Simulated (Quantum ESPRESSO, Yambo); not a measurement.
# PbS (Galena): Bethe-Salpeter spectra with Yambo, part 2 of 2

Aim: follow the lowest exciton of PbS (Galena) as the mesh is refined.

Quantum ESPRESSO 7.5 and Yambo 5.3.0; PBE and many-body steps on it, plane waves. Known limits of the many-body steps: not at the basis limit; model gap, bands may invert with spin-orbit coupling; mesh may overstate the screening; no spin-orbit coupling; coarse k mesh; bindings not settled in the k mesh.

So far. Step 17 (Empty states on the mesh, 10×10×10 mesh, 26 bands): On this mesh the gap is 0.368 eV. Step 19 (k mesh (10×10×10)): The lowest state lies at 0.549 eV, 0.051 eV under the direct gap.

The database entry behind the starting cell differs from later determinations by our own check (about 0.1 % short), so it need not match the best structure at ambient conditions.

## Step 20: Triplet (no exchange term)

Input file bse13.in:

```
optics
bss
bse
em1s
dipoles
rim_cut
RandQpts= 1000000
RandGvec= 1 RL
Chimod= "HARTREE"
BSKmod= "SEX"
BSEmod= "resonant"
BSSmod= "d"
BSENGexx= 1 RL
BSENGBlk= 4 Ry
% BSEQptR
 1 | 1 |
%
% BSEBands
 12 | 15 |
%
% BEnRange
 0 | 3 | eV
%
% BDmRange
 0.1 | 0.1 | eV
%
BEnSteps= 61
% BLongDir
 1 | 0 | 0 |
%
% BndsRnXs
 5 | 26 |
%
NGsBlkXs= 4 Ry
% LongDrXs
 1 | 1 | 1 |
%
% KfnQP_E
 0.231 | 1.0 | 1.0 |
%
WRbsWF
FFTGvecs= 34 Ry
```

The run is started by

```console
$ OMP_NUM_THREADS=1 mpirun -n 4 yambo -F bse13.in -J bse13,bse12_W -C bse13 > bse13.log
```

The lowest triplet lies at 0.546 eV; without spin-orbit coupling triplets are dark, so no spectrum is read.

The program warns that the window of bands cuts a degenerate level, which breaks the symmetry of states and spectrum.

## Step 21: Spectrum in a wider window

Input file bse14.in:

```
optics
bss
bse
em1s
dipoles
rim_cut
RandQpts= 1000000
RandGvec= 1 RL
Chimod= "HARTREE"
BSKmod= "SEX"
BSEmod= "resonant"
BSSmod= "h"
BSENGexx= 20 Ry
BSENGBlk= 4 Ry
% BSEQptR
 1 | 1 |
%
% BSEBands
 12 | 20 |
%
% BEnRange
 0 | 6 | eV
%
% BDmRange
 0.1 | 0.1 | eV
%
BEnSteps= 121
% BLongDir
 1 | 0 | 0 |
%
% BndsRnXs
 5 | 26 |
%
NGsBlkXs= 4 Ry
% LongDrXs
 1 | 1 | 1 |
%
% KfnQP_E
 0.231 | 1.0 | 1.0 |
%
BSHayTrs= -0.02
FFTGvecs= 34 Ry
```

The run is started by

```console
$ OMP_NUM_THREADS=1 mpirun -n 4 yambo -F bse14.in -J bse14,bse12_W -C bse14 > bse14.log
```

This step gave:

- transitions in the window: 18000
- direct gap of the transition levels: 0.5992 eV

Field along x; broadening 0.1 eV; transition window only. Limits: finite bands, cutoff and mesh; no spin-orbit coupling; exciton not shown settled in the k mesh. The ε₂ by photon energy; read off at these points:

```csv
photon energy (eV),BSE,no electron-hole interaction
0.00,0.519,0.403
0.15,0.752,0.562
0.30,1.37,0.943
0.50,6.23,3.62
0.55,7.64,5.60
0.65,4.11,5.58
0.80,1.69,1.79
0.95,1.36,1.12
1.15,1.78,1.19
1.30,3.26,1.81
1.45,9.67,4.59
1.50,11.0,6.75
1.60,6.73,6.58
1.80,8.58,4.15
1.95,12.5,8.32
2.10,15.1,8.54
2.25,20.9,10.1
2.45,26.5,16.6
2.60,31.1,13.4
2.75,49.9,23.8
2.80,49.9,28.4
2.90,41.5,35.3
3.10,24.3,35.6
3.25,19.5,27.4
3.40,12.9,21.5
3.55,11.1,13.7
3.75,12.6,17.5
3.90,14.3,16.6
3.95,15.9,17.8
4.05,14.0,23.6
4.20,8.94,23.0
4.40,4.21,10.1
4.55,3.85,7.37
4.70,3.37,6.55
4.85,3.54,5.61
5.05,2.81,4.97
5.20,3.54,5.08
5.35,3.51,6.06
5.50,3.31,5.38
5.70,2.83,4.09
5.85,3.02,4.26
6.00,2.84,4.80
```

The program warns that the window of bands cuts a degenerate level, which breaks the symmetry of states and spectrum.

## Step 22: The runs together

```csv
run,mesh,transitions,broadening (eV),direct gap (eV),lowest state (eV),binding (eV),mesh cell's term (eV),tallest peak (eV),height
excitons,4×4×4,768,0.1,0.599,0.584,0.015,0.047,0.60,108
triplet (no exchange term),4×4×4,768,0.1,0.599,0.554,0.045,0.047,-,-
k mesh (6×6×6),6×6×6,2592,0.1,0.599,0.552,0.047,0.068,-,-
triplet (no exchange term),6×6×6,2592,0.1,0.599,0.542,0.057,0.068,-,-
k mesh (8×8×8),8×8×8,3072,0.1,0.599,0.545,0.054,0.069,-,-
triplet (no exchange term),8×8×8,3072,0.1,0.599,0.541,0.058,0.069,-,-
k mesh (10×10×10),10×10×10,3000,0.1,0.599,0.549,0.051,0.062,2.85,36.1
triplet (no exchange term),10×10×10,3000,0.1,0.599,0.546,0.053,0.062,-,-
spectrum in a wider window,10×10×10,18000,0.1,0.599,-,-,-,2.80,49.9
```

## Step 23: Summary of results

| Property | Result |
| --- | --- |
| excitons | lowest state 0.584 eV (not settled in the k mesh) |
| triplet (no exchange term) | lowest state 0.554 eV (not settled in the k mesh) |
| k mesh (6×6×6) | lowest state 0.552 eV (not settled in the k mesh) |
| triplet (no exchange term) | lowest state 0.542 eV (not settled in the k mesh) |
| k mesh (8×8×8) | lowest state 0.545 eV (not settled in the k mesh) |
| triplet (no exchange term) | lowest state 0.541 eV (not settled in the k mesh) |
| k mesh (10×10×10) | lowest state 0.549 eV (not settled in the k mesh) |
| triplet (no exchange term) | lowest state 0.546 eV (not settled in the k mesh) |
| spectrum in a wider window | tallest peak 2.8 eV |

On the 4×4×4 mesh the lowest exciton lies at 0.584 eV, 0.015 eV below the direct gap; one cell of the mesh carries a screened Coulomb term of 0.05 eV, so this binding is not shown settled. That state is dark or weak; the first strong one lies at 0.593 eV. Bindings below are those of the lowest state. Triplet (no exchange term), against «excitons (4×4×4)»: the lowest state moves by −0.030 eV (keys changed: BSENGexx). Triplets are dark. k mesh (6×6×6), against «excitons (4×4×4)»: the lowest state moves by −0.032 eV. Triplet (no exchange term), against «k mesh (6×6×6)»: the lowest state moves by −0.009 eV (keys changed: BSENGexx). Triplets are dark. k mesh (8×8×8), against «k mesh (6×6×6)»: the lowest state moves by −0.007 eV (keys changed: BSEBands, the mesh and the band window). Triplet (no exchange term), against «k mesh (8×8×8)»: the lowest state stays within 0.01 eV (keys changed: BSENGexx). Triplets are dark. k mesh (10×10×10), against «k mesh (8×8×8)»: the lowest state stays within 0.01 eV (keys changed: BSEBands, the mesh and the band window). Triplet (no exchange term), against «k mesh (10×10×10)»: the lowest state stays within 0.01 eV (keys changed: BSENGexx). Triplets are dark. Spectrum in a wider window, against «k mesh (10×10×10)»: the tallest peak goes from 2.85 eV to 2.80 eV (keys changed: BSEBands, BSSmod, BEnSteps, BSHayTrs, BEnRange and the band window). A rigid shift treats all transitions alike. In the G0W0 table the openings from the upper filled bands to the empty bands at the same k run from +0.23 to +0.81 eV (median +0.73), where the shift is +0.23 eV, so peaks stand off by such differences. Lines within a few meV of each other can be one level split by numerical noise, or distinct levels. Screening is static and electronic alone, and only transitions inside the band window count. The 4×4×4 mesh is coarse for this cell, which bears on the long-range parts of exchange and screening. Where an edge is built on 6p states of lead, bismuth or thallium, scalar-relativistic gaps usually stand too wide, by a few tenths to over one eV. The RPA ε∞ on this mesh reaches over 25; with a narrow direct gap a coarse mesh can overstate it, and the correction is then too small. The many-body steps are scalar-relativistic: spin-orbit coupling is not in them.

[Paths, hosts, dates, memory and timing lines, banners, echoed tables and standing remarks are left out of the program output.]

[Logs are printed without paths, hosts, clocks, repeated set-up lines and the standing remarks that a program may print on its own settings, such as how far it seeks lower states.]

[Runs of the session that timed out or met a known fault of the program may be left out.]

[Hosts, paths, dates, database ids (printed as entryN), source tags and the programs' standing remarks are cut or masked in the printed files.]
